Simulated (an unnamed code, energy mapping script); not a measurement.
## CrSBr monolayer: exchange couplings from total energies

Wanted: the magnetic order of CrSBr monolayer, its couplings and an estimate of its ordering temperature, by PBE+U (3.5 eV).

Main program and level: unnamed code; PBE with U = 3.5 eV on Cr d, ortho-atomic projectors; plane waves, U on orthogonalised atomic orbitals unless named otherwise, collinear spin, no spin–orbit coupling.

This is a report of a sequence of runs, with most program output left out.

**1. Set-up**

The cell holds 6 atoms: 2 Cr, 2 S and 2 Br. Cell: a = 3.540 Å, b = 4.755 Å, c = 20.608 Å, α = 90.0°, β = 90.0°, γ = 90.0°. It derives from CrSBr. one layer cut from the bulk crystal, unrelaxed, 15 A of vacuum. Vacuum lies along c.

As a file:

```cif
data_structure
_symmetry_space_group_name_H-M 'P 1'
_symmetry_Int_Tables_number 1
_cell_length_a 3.5405
_cell_length_b 4.7555
_cell_length_c 20.6079
_cell_angle_alpha 90.000
_cell_angle_beta 90.000
_cell_angle_gamma 90.000
_cell_volume 346.97
loop_
_atom_site_label
_atom_site_type_symbol
_atom_site_fract_x
_atom_site_fract_y
_atom_site_fract_z
_atom_site_occupancy
Cr1 Cr 0.50000 0.00000 0.45061 1
S2 S 0.50000 0.50000 0.47128 1
S3 S 0.00000 0.00000 0.52872 1
Br4 Br 0.00000 0.00000 0.36394 1
Cr5 Cr 0.00000 0.50000 0.54939 1
Br6 Br 0.50000 0.50000 0.63606 1
```

The cell comes from a database of computed structures, and need not be the one that the compound takes in experiment.

The U corrects the self-interaction that lets semilocal functionals spread d and f electrons too far. Its value here is typed, not computed.

**2. Probe run**

One run in the crystal's own cell, under PBE with U = 3.15 eV on Cr d, ortho-atomic projectors, shows which elements keep a moment. Transition or f elements with 0.3 μB or more enter the spin model; moments induced on other atoms do not.

Contents of input.yaml:

```yaml
crystal:
  lattice:
    - [3.540456, 0.0, 0.0]
    - [0.0, 4.755472, 0.0]
    - [0.0, 0.0, 20.607928]
  atoms:
    - { symbol: Cr, position: [0.5, 0.0, 0.45061], spin: 3.0 }
    - { symbol: S, position: [0.5, 0.5, 0.471284] }
    - { symbol: S, position: [0.0, 0.0, 0.528716] }
    - { symbol: Br, position: [0.0, 0.0, 0.363938] }
    - { symbol: Cr, position: [0.0, 0.5, 0.54939], spin: 3.0 }
    - { symbol: Br, position: [0.5, 0.5, 0.636062] }
magnetization:
  spin_polarized: true
kpoints:
  mp_grid: { grid: [7, 6, 1] }
hamiltonian:
  xc: pbe
  hubbard:
    sites: [{ species: Cr, l: d, u_eff: 3.15 }]
    projectors: ortho-atomic
scf:
  occupations: { method: fermi_dirac, width: 0.05 }
output:
  eigenvalues: true
```

Launch:

```console
dft run input.yaml --threads 4 --pin off --max-ram 8192MiB --backend cpu --events-out ev --progress --plain --runs-dir out
```

It took 9.1 s on 4 threads of Arm Neoverse V2, shared host; peak memory 0.97 GiB; 35 s of CPU time.

Spin moment in the sphere by atom:

| atom | spin moment in the sphere (μB) |
| --- | --- |
| Cr1 | 2.91 |
| S2 | -0.21 |
| S3 | -0.21 |
| Br4 | -0.06 |
| Cr5 | 2.91 |
| Br6 | -0.06 |

The run ends ferromagnetic; Cr carries the moments.

**3. Seed run in the crystal's own cell**

A corrected shell can settle in several orbital fillings. One parallel run, with an occupation width a fifth wider than the orders use, therefore is to supply the occupation matrices. All orders start from them.

input.yaml: that of step 2 with these lines changed.

```diff
@@ -19,6 +19,6 @@
   hubbard:
-    sites: [{ species: Cr, l: d, u_eff: 3.15 }]
+    sites: [{ species: Cr, l: d, u_eff: 3.5 }]
     projectors: ortho-atomic
 scf:
-  occupations: { method: fermi_dirac, width: 0.05 }
+  occupations: { method: fermi_dirac, width: 0.06 }
 output:
```

Run time: 7 s. Hardware: 4 threads; peak memory 0.96 GiB.

Numbers from this step:

- final state: ferromagnetic
- electrons in the corrected shells: 4.672, 4.672 e
- largest moment: 2.94 μB

**4. Parallel start in cell A (12 atoms)**

The parallel order is the zero of energy for this cell and mesh.

Contents of input.yaml:

```yaml
crystal:
  lattice:
    - [3.540456, 4.755472, 0.0]
    - [0.0, 9.510944, 0.0]
    - [0.0, 0.0, 20.607928]
  atoms:
    - { symbol: Cr, position: [0.5, 0.75, 0.45061], spin: 3.0 }
    - { symbol: Cr, position: [0.5, 0.25, 0.45061], spin: 3.0 }
    - { symbol: S, position: [0.5, 0.0, 0.471284] }
    - { symbol: S, position: [0.5, 0.5, 0.471284] }
    - { symbol: S, position: [0.0, 0.0, 0.528716] }
    - { symbol: S, position: [0.0, 0.5, 0.528716] }
    - { symbol: Br, position: [0.0, 0.0, 0.363938] }
    - { symbol: Br, position: [0.0, 0.5, 0.363938] }
    - { symbol: Cr, position: [0.0, 0.25, 0.54939], spin: 3.0 }
    - { symbol: Cr, position: [0.0, 0.75, 0.54939], spin: 3.0 }
    - { symbol: Br, position: [0.5, 0.0, 0.636062] }
    - { symbol: Br, position: [0.5, 0.5, 0.636062] }
magnetization:
  spin_polarized: true
kpoints:
  mp_grid: { grid: [7, 7, 1] }
hamiltonian:
  xc: pbe
  hubbard:
    sites:
      - { species: Cr, l: d, u_eff: 3.5 }
      - { site: 0, l: d, u_eff: 3.5, starting_ns: [{ spin: up, occupation_matrix: cr1_major }, { spin: down, occupation_matrix: cr1_minor }] }
      - { site: 1, l: d, u_eff: 3.5, starting_ns: [{ spin: up, occupation_matrix: cr1_major }, { spin: down, occupation_matrix: cr1_minor }] }
      - { site: 8, l: d, u_eff: 3.5, starting_ns: [{ spin: up, occupation_matrix: cr5_major }, { spin: down, occupation_matrix: cr5_minor }] }
      - { site: 9, l: d, u_eff: 3.5, starting_ns: [{ spin: up, occupation_matrix: cr5_major }, { spin: down, occupation_matrix: cr5_minor }] }
    projectors: ortho-atomic
    occupation_matrices:
      cr1_major:
        matrix:
          - [0.862, 0.0, 0.0, -0.213, 0.0]
          - [0.0, 0.535, 0.0, 0.0, 0.0]
          - [0.0, 0.0, 0.981, 0.0, 0.0]
          - [-0.213, 0.0, 0.0, 0.623, 0.0]
          - [0.0, 0.0, 0.0, 0.0, 0.988]
      cr1_minor:
        matrix:
          - [0.103, 0.0, 0.0, 0.078, 0.0]
          - [0.0, 0.256, 0.0, 0.0, 0.0]
          - [0.0, 0.0, 0.061, 0.0, 0.0]
          - [0.078, 0.0, 0.0, 0.203, 0.0]
          - [0.0, 0.0, 0.0, 0.0, 0.061]
      cr5_major:
        matrix:
          - [0.862, 0.0, 0.0, -0.213, 0.0]
          - [0.0, 0.535, 0.0, 0.0, 0.0]
          - [0.0, 0.0, 0.981, 0.0, 0.0]
          - [-0.213, 0.0, 0.0, 0.623, 0.0]
          - [0.0, 0.0, 0.0, 0.0, 0.988]
      cr5_minor:
        matrix:
          - [0.103, 0.0, 0.0, 0.078, 0.0]
          - [0.0, 0.256, 0.0, 0.0, 0.0]
          - [0.0, 0.0, 0.061, 0.0, 0.0]
          - [0.078, 0.0, 0.0, 0.203, 0.0]
          - [0.0, 0.0, 0.0, 0.0, 0.061]
scf:
  occupations: { method: fermi_dirac, width: 0.05 }
output:
  eigenvalues: true
  write_density: true
  write_potential: true
  elf: true
  volumetric_format: npy
```

Elapsed: 44 s, on 4 threads; peak memory 3 GiB.

Spin moment in the sphere by atom:

| atom | spin moment in the sphere (μB) |
| --- | --- |
| Cr1 | 2.94 |
| Cr2 | 2.94 |
| S3 | -0.22 |
| S4 | -0.22 |
| S5 | -0.22 |
| S6 | -0.22 |
| Br7 | -0.07 |
| Br8 | -0.07 |
| Cr9 | 2.94 |
| Cr10 | 2.94 |
| Br11 | -0.07 |
| Br12 | -0.07 |

The run ends ferromagnetic.

Spin density in the cb plane at fractional x = 0.000, with atoms of S and Br and Cr within 0.2 Å of it.

Ten even steps from '0' (-0.1 e/Å³) to '9' (4.1 e/Å³), each cell a mean:
```
00000000000000000000000000000000000000000000
00000000000000000000000000000000000000000000
00000000000000000000000000000000000000000000
00000000000000000000000000000000000000000000
00000000000000000000000001222100000000000000
00000000000000000000000001595100000000000000
00000000000000000000000001464100000000000000
00000000000000000000000000101000000000000000
00000000000000000000000000000000000000000000
00000000000000000000000000000000000000000000
00000000000000000000000000000000000000000000
00000000000000000000000000000000000000000000
00000000000000000000000000000000000000000000
00000000000000000000000000000000000000000000
00000000000000000000000000000000000000000000
00000000000000000000000000000000000000000000
00000000000000000000000001222100000000000000
00000000000000000000000001595100000000000000
00000000000000000000000001464100000000000000
00000000000000000000000000101000000000000000
00000000000000000000000000000000000000000000
00000000000000000000000000000000000000000000
00000000000000000000000000000000000000000000
00000000000000000000000000000000000000000000
```
Columns run along c (16.0 Å, from fractional 0.07 to 0.85 of the cell), rows up along b (9.5 Å). Atoms in or near the plane, at fractional coordinates: S at (0.53, 0.00), S at (0.53, 0.50), Br at (0.36, 0.00), Br at (0.36, 0.50), Cr at (0.55, 0.25), Cr at (0.55, 0.75).

ELF in the cb plane at fractional x = 0.000, with atoms of S and Br and Cr within 0.2 Å of it. It is the smooth field of the valence electrons, not physical close to the nuclei.

Values, 13 rows by 16 columns, each cell a mean:
```
0.00 0.01 0.22 0.79 0.54 0.65 0.28 0.64 0.77 0.38 0.01 0.00 0.00 0.00 0.00 0.00
0.00 0.01 0.12 0.61 0.81 0.41 0.07 0.37 0.45 0.13 0.02 0.01 0.00 0.00 0.00 0.00
0.00 0.00 0.01 0.12 0.21 0.04 0.06 0.24 0.63 0.18 0.05 0.01 0.00 0.00 0.00 0.00
0.00 0.00 0.00 0.05 0.09 0.02 0.06 0.29 0.77 0.21 0.05 0.01 0.00 0.00 0.00 0.00
0.00 0.00 0.09 0.52 0.72 0.30 0.05 0.26 0.33 0.11 0.03 0.01 0.00 0.00 0.00 0.00
0.00 0.01 0.21 0.77 0.71 0.65 0.23 0.67 0.81 0.32 0.01 0.00 0.00 0.00 0.00 0.00
0.00 0.01 0.24 0.80 0.21 0.62 0.35 0.53 0.61 0.45 0.01 0.00 0.00 0.00 0.00 0.00
0.00 0.01 0.18 0.73 0.84 0.60 0.16 0.63 0.77 0.24 0.01 0.00 0.00 0.00 0.00 0.00
0.00 0.00 0.06 0.38 0.56 0.18 0.04 0.19 0.33 0.12 0.04 0.01 0.00 0.00 0.00 0.00
0.00 0.00 0.00 0.01 0.02 0.01 0.07 0.32 0.85 0.22 0.06 0.01 0.00 0.00 0.00 0.00
0.00 0.00 0.03 0.25 0.39 0.10 0.05 0.20 0.44 0.14 0.04 0.01 0.00 0.00 0.00 0.00
0.00 0.01 0.16 0.69 0.86 0.52 0.11 0.53 0.64 0.18 0.02 0.00 0.00 0.00 0.00 0.00
0.00 0.01 0.24 0.80 0.34 0.64 0.33 0.57 0.67 0.43 0.01 0.00 0.00 0.00 0.00 0.00
```
Columns run along c (16.0 Å, from fractional 0.15 to 0.93 of the cell), rows up along b (9.5 Å). Atoms in or near the plane, at fractional coordinates: S at (0.53, 0.00), S at (0.53, 0.50), Br at (0.36, 0.00), Br at (0.36, 0.50), Cr at (0.55, 0.25), Cr at (0.55, 0.75).

**5. Order 2: compensated +−+−, cell A of 12 atoms**

This order reverses 2 of the 2 neighbours at 3.54 Å, 2 of the 4 neighbours at 3.60 Å and 2 of the 2 neighbours at 4.75 Å, counted for an average magnetic atom.

input.yaml: that of step 4 with these lines changed.

```diff
@@ -7,3 +7,3 @@
     - { symbol: Cr, position: [0.5, 0.75, 0.45061], spin: 3.0 }
-    - { symbol: Cr, position: [0.5, 0.25, 0.45061], spin: 3.0 }
+    - { symbol: Cr, position: [0.5, 0.25, 0.45061], spin: -3.0 }
     - { symbol: S, position: [0.5, 0.0, 0.471284] }
@@ -15,3 +15,3 @@
     - { symbol: Cr, position: [0.0, 0.25, 0.54939], spin: 3.0 }
-    - { symbol: Cr, position: [0.0, 0.75, 0.54939], spin: 3.0 }
+    - { symbol: Cr, position: [0.0, 0.75, 0.54939], spin: -3.0 }
     - { symbol: Br, position: [0.5, 0.0, 0.636062] }
@@ -28,5 +28,5 @@
       - { site: 0, l: d, u_eff: 3.5, starting_ns: [{ spin: up, occupation_matrix: cr1_major }, { spin: down, occupation_matrix: cr1_minor }] }
-      - { site: 1, l: d, u_eff: 3.5, starting_ns: [{ spin: up, occupation_matrix: cr1_major }, { spin: down, occupation_matrix: cr1_minor }] }
+      - { site: 1, l: d, u_eff: 3.5, starting_ns: [{ spin: up, occupation_matrix: cr1_minor }, { spin: down, occupation_matrix: cr1_major }] }
       - { site: 8, l: d, u_eff: 3.5, starting_ns: [{ spin: up, occupation_matrix: cr5_major }, { spin: down, occupation_matrix: cr5_minor }] }
-      - { site: 9, l: d, u_eff: 3.5, starting_ns: [{ spin: up, occupation_matrix: cr5_major }, { spin: down, occupation_matrix: cr5_minor }] }
+      - { site: 9, l: d, u_eff: 3.5, starting_ns: [{ spin: up, occupation_matrix: cr5_minor }, { spin: down, occupation_matrix: cr5_major }] }
     projectors: ortho-atomic
```

The job ended after 44 s (4 threads; peak memory 3.7 GiB).

Spin moment in the sphere by atom:

| atom | spin moment in the sphere (μB) |
| --- | --- |
| Cr1 | 2.89 |
| Cr2 | -2.89 |
| S3 | 0.00 |
| S4 | 0.00 |
| S5 | 0.00 |
| S6 | 0.00 |
| Br7 | 0.00 |
| Br8 | 0.00 |
| Cr9 | 2.89 |
| Cr10 | -2.89 |
| Br11 | 0.00 |
| Br12 | 0.00 |

The run ends antiferromagnetic, 69.70 meV a magnetic atom above the parallel order of its cell.

Spin density in the cb plane at fractional x = 0.000, with atoms of S and Br and Cr within 0.2 Å of it.

Values in e/Å³, 13 rows by 16 columns, each cell a mean:
```
 0.0  0.0  0.0  0.0  0.0  0.0  0.0  0.0  0.0  0.0  0.0  0.0  0.0  0.0  0.0  0.0
 0.0  0.0  0.0  0.0  0.0  0.0  0.0  0.0  0.0  0.0  0.0  0.0  0.0  0.0  0.0  0.0
 0.0  0.0  0.0  0.0  0.0  0.0  0.0  0.0  0.0 -0.9 -0.9  0.0  0.0  0.0  0.0  0.0
 0.0  0.0  0.0  0.0  0.0  0.0  0.0  0.0  0.0 -1.3 -1.3  0.0  0.0  0.0  0.0  0.0
 0.0  0.0  0.0  0.0  0.0  0.0  0.0  0.0  0.0 -0.1 -0.1  0.0  0.0  0.0  0.0  0.0
 0.0  0.0  0.0  0.0  0.0  0.0  0.0  0.0  0.0  0.0  0.0  0.0  0.0  0.0  0.0  0.0
 0.0  0.0  0.0  0.0  0.0  0.0  0.0  0.0  0.0  0.0  0.0  0.0  0.0  0.0  0.0  0.0
 0.0  0.0  0.0  0.0  0.0  0.0  0.0  0.0  0.0  0.0  0.0  0.0  0.0  0.0  0.0  0.0
 0.0  0.0  0.0  0.0  0.0  0.0  0.0  0.0  0.0  0.2  0.2  0.0  0.0  0.0  0.0  0.0
 0.0  0.0  0.0  0.0  0.0  0.0  0.0  0.0  0.0  1.7  1.7  0.0  0.0  0.0  0.0  0.0
 0.0  0.0  0.0  0.0  0.0  0.0  0.0  0.0  0.0  0.5  0.5  0.0  0.0  0.0  0.0  0.0
 0.0  0.0  0.0  0.0  0.0  0.0  0.0  0.0  0.0  0.0  0.0  0.0  0.0  0.0  0.0  0.0
 0.0  0.0  0.0  0.0  0.0  0.0  0.0  0.0  0.0  0.0  0.0  0.0  0.0  0.0  0.0  0.0
```
Columns run along c (16.0 Å, from fractional 0.07 to 0.85 of the cell), rows up along b (9.5 Å). Atoms in or near the plane, at fractional coordinates: S at (0.53, 0.00), S at (0.53, 0.50), Br at (0.36, 0.00), Br at (0.36, 0.50), Cr at (0.55, 0.25), Cr at (0.55, 0.75).

ELF in the cb plane at fractional x = 0.000, with atoms of S and Br and Cr within 0.2 Å of it. It is the smooth field of the valence electrons, not physical close to the nuclei.

Values, 13 rows by 16 columns, each cell a mean:
```
0.00 0.00 0.00 0.00 0.02 0.36 0.82 0.53 0.54 0.40 0.60 0.81 0.21 0.00 0.00 0.00
0.00 0.00 0.00 0.00 0.01 0.21 0.71 0.78 0.26 0.11 0.44 0.39 0.08 0.02 0.00 0.00
0.00 0.00 0.00 0.00 0.00 0.03 0.16 0.18 0.03 0.07 0.36 0.57 0.11 0.04 0.01 0.00
0.00 0.00 0.00 0.00 0.00 0.01 0.07 0.07 0.02 0.08 0.44 0.70 0.12 0.04 0.01 0.00
0.00 0.00 0.00 0.00 0.01 0.17 0.62 0.68 0.18 0.07 0.31 0.28 0.08 0.02 0.00 0.00
0.00 0.00 0.00 0.00 0.02 0.33 0.83 0.70 0.50 0.33 0.69 0.80 0.16 0.01 0.00 0.00
0.00 0.00 0.00 0.00 0.03 0.38 0.77 0.19 0.57 0.48 0.38 0.76 0.27 0.00 0.00 0.00
0.00 0.00 0.00 0.00 0.02 0.30 0.82 0.83 0.43 0.24 0.70 0.71 0.12 0.01 0.00 0.00
0.00 0.00 0.00 0.00 0.00 0.11 0.46 0.51 0.10 0.06 0.24 0.29 0.09 0.03 0.01 0.00
0.00 0.00 0.00 0.00 0.00 0.00 0.02 0.02 0.02 0.09 0.49 0.77 0.13 0.04 0.01 0.00
0.00 0.00 0.00 0.00 0.00 0.06 0.32 0.35 0.05 0.06 0.27 0.40 0.10 0.03 0.01 0.00
0.00 0.00 0.00 0.00 0.02 0.27 0.78 0.84 0.36 0.17 0.60 0.57 0.09 0.01 0.00 0.00
0.00 0.00 0.00 0.00 0.03 0.37 0.79 0.32 0.56 0.46 0.47 0.78 0.25 0.00 0.00 0.00
```
Columns run along c (16.0 Å, from fractional 0.02 to 0.80 of the cell), rows up along b (9.5 Å). Atoms in or near the plane, at fractional coordinates: S at (0.53, 0.00), S at (0.53, 0.50), Br at (0.36, 0.00), Br at (0.36, 0.50), Cr at (0.55, 0.25), Cr at (0.55, 0.75).

**6. Another try at this order**

The input is changed once more, to see how this run answers a poor choice.

input.yaml: that of step 5 with these lines changed.

```diff
@@ -63,7 +63,4 @@
   occupations: { method: fermi_dirac, width: 0.05 }
+  max_iter: 1
 output:
   eigenvalues: true
-  write_density: true
-  write_potential: true
-  elf: true
-  volumetric_format: npy
```

It took 14 s on 4 threads; peak memory 2.6 GiB.

The program's message: “Error: did not converge after 1 iterations: dr2 = 4.66e1 (threshold 1.00e-7), under the density mixer `msr1`, which `scf.mixing.algorithm: auto` chose by the deck's other keys (type `scf.mixing.algori …”

The fault put into the input: too few SCF iterations (scf.max_iter = 1).

**7. Order 3: uncompensated +++−, cell A of 12 atoms**

This order reverses 1 of the 2 neighbours at 3.54 Å, 2 of the 4 neighbours at 3.60 Å and 1 of the 2 neighbours at 4.75 Å, counted for an average magnetic atom.

input.yaml: that of step 6 with these lines changed.

```diff
@@ -7,3 +7,3 @@
     - { symbol: Cr, position: [0.5, 0.75, 0.45061], spin: 3.0 }
-    - { symbol: Cr, position: [0.5, 0.25, 0.45061], spin: -3.0 }
+    - { symbol: Cr, position: [0.5, 0.25, 0.45061], spin: 3.0 }
     - { symbol: S, position: [0.5, 0.0, 0.471284] }
@@ -28,3 +28,3 @@
       - { site: 0, l: d, u_eff: 3.5, starting_ns: [{ spin: up, occupation_matrix: cr1_major }, { spin: down, occupation_matrix: cr1_minor }] }
-      - { site: 1, l: d, u_eff: 3.5, starting_ns: [{ spin: up, occupation_matrix: cr1_minor }, { spin: down, occupation_matrix: cr1_major }] }
+      - { site: 1, l: d, u_eff: 3.5, starting_ns: [{ spin: up, occupation_matrix: cr1_major }, { spin: down, occupation_matrix: cr1_minor }] }
       - { site: 8, l: d, u_eff: 3.5, starting_ns: [{ spin: up, occupation_matrix: cr5_major }, { spin: down, occupation_matrix: cr5_minor }] }
@@ -63,3 +63,2 @@
   occupations: { method: fermi_dirac, width: 0.05 }
-  max_iter: 1
 output:
```

Wall time 66 s (4 threads); peak memory 2.4 GiB; 4.3 min of CPU time.

The run ends ferrimagnetic, 49.40 meV a magnetic atom above the parallel order of its cell.

**8. Parallel start in cell B (6 atoms)**

A new cell needs its own zero of energy.

Contents of input.yaml:

```yaml
crystal:
  lattice:
    - [3.540456, 0.0, 0.0]
    - [0.0, 4.755472, 0.0]
    - [0.0, 0.0, 20.607928]
  atoms:
    - { symbol: Cr, position: [0.5, 0.0, 0.45061], spin: 3.0 }
    - { symbol: S, position: [0.5, 0.5, 0.471284] }
    - { symbol: S, position: [0.0, 0.0, 0.528716] }
    - { symbol: Br, position: [0.0, 0.0, 0.363938] }
    - { symbol: Cr, position: [0.0, 0.5, 0.54939], spin: 3.0 }
    - { symbol: Br, position: [0.5, 0.5, 0.636062] }
magnetization:
  spin_polarized: true
kpoints:
  mp_grid: { grid: [7, 6, 1] }
hamiltonian:
  xc: pbe
  hubbard:
    sites:
      - { species: Cr, l: d, u_eff: 3.5 }
      - { site: 0, l: d, u_eff: 3.5, starting_ns: [{ spin: up, occupation_matrix: cr1_major }, { spin: down, occupation_matrix: cr1_minor }] }
      - { site: 4, l: d, u_eff: 3.5, starting_ns: [{ spin: up, occupation_matrix: cr5_major }, { spin: down, occupation_matrix: cr5_minor }] }
    projectors: ortho-atomic
    occupation_matrices:
      cr1_major:
        matrix:
          - [0.862, 0.0, 0.0, -0.213, 0.0]
          - [0.0, 0.535, 0.0, 0.0, 0.0]
          - [0.0, 0.0, 0.981, 0.0, 0.0]
          - [-0.213, 0.0, 0.0, 0.623, 0.0]
          - [0.0, 0.0, 0.0, 0.0, 0.988]
      cr1_minor:
        matrix:
          - [0.103, 0.0, 0.0, 0.078, 0.0]
          - [0.0, 0.256, 0.0, 0.0, 0.0]
          - [0.0, 0.0, 0.061, 0.0, 0.0]
          - [0.078, 0.0, 0.0, 0.203, 0.0]
          - [0.0, 0.0, 0.0, 0.0, 0.061]
      cr5_major:
        matrix:
          - [0.862, 0.0, 0.0, -0.213, 0.0]
          - [0.0, 0.535, 0.0, 0.0, 0.0]
          - [0.0, 0.0, 0.981, 0.0, 0.0]
          - [-0.213, 0.0, 0.0, 0.623, 0.0]
          - [0.0, 0.0, 0.0, 0.0, 0.988]
      cr5_minor:
        matrix:
          - [0.103, 0.0, 0.0, 0.078, 0.0]
          - [0.0, 0.256, 0.0, 0.0, 0.0]
          - [0.0, 0.0, 0.061, 0.0, 0.0]
          - [0.078, 0.0, 0.0, 0.203, 0.0]
          - [0.0, 0.0, 0.0, 0.0, 0.061]
scf:
  occupations: { method: fermi_dirac, width: 0.05 }
output:
  eigenvalues: true
```

The job ended after 8 s (4 threads; peak memory 0.94 GiB).

The run ends ferromagnetic. For each magnetic atom its energy differs from the parallel run of the first cell by 2.68 meV, an error that one common reference would have brought in.

**9. Run 5 (compensated +−; cell B, 6 atoms)**

This order reverses 0 of the 2 neighbours at 3.54 Å, 4 of the 4 neighbours at 3.60 Å and 0 of the 2 neighbours at 4.75 Å, counted for an average magnetic atom.

input.yaml: that of step 8 with these lines changed.

```diff
@@ -10,3 +10,3 @@
     - { symbol: Br, position: [0.0, 0.0, 0.363938] }
-    - { symbol: Cr, position: [0.0, 0.5, 0.54939], spin: 3.0 }
+    - { symbol: Cr, position: [0.0, 0.5, 0.54939], spin: -3.0 }
     - { symbol: Br, position: [0.5, 0.5, 0.636062] }
@@ -22,3 +22,3 @@
       - { site: 0, l: d, u_eff: 3.5, starting_ns: [{ spin: up, occupation_matrix: cr1_major }, { spin: down, occupation_matrix: cr1_minor }] }
-      - { site: 4, l: d, u_eff: 3.5, starting_ns: [{ spin: up, occupation_matrix: cr5_major }, { spin: down, occupation_matrix: cr5_minor }] }
+      - { site: 4, l: d, u_eff: 3.5, starting_ns: [{ spin: up, occupation_matrix: cr5_minor }, { spin: down, occupation_matrix: cr5_major }] }
     projectors: ortho-atomic
```

Wall time 14 s (4 threads); peak memory 0.82 GiB; 56 s of CPU time.

The run ends antiferromagnetic, 60.81 meV a magnetic atom above the parallel order of its cell.

[end of part 1 of 2]

[Logs and program files are shortened in this print: banners, set-up blocks, solver, clock and traceback lines can be left out without a mark of their own.]

[Logs are printed without paths, hosts, clocks, repeated set-up lines and the standing remarks that a program may print on its own settings, such as how far it seeks lower states.]

[Hosts, paths, dates, database ids (printed as entryN), source tags and the programs' standing remarks are cut or masked in the printed files.]

[Where a cell is said to come from a database of computed structures, the database is the Materials Project.]
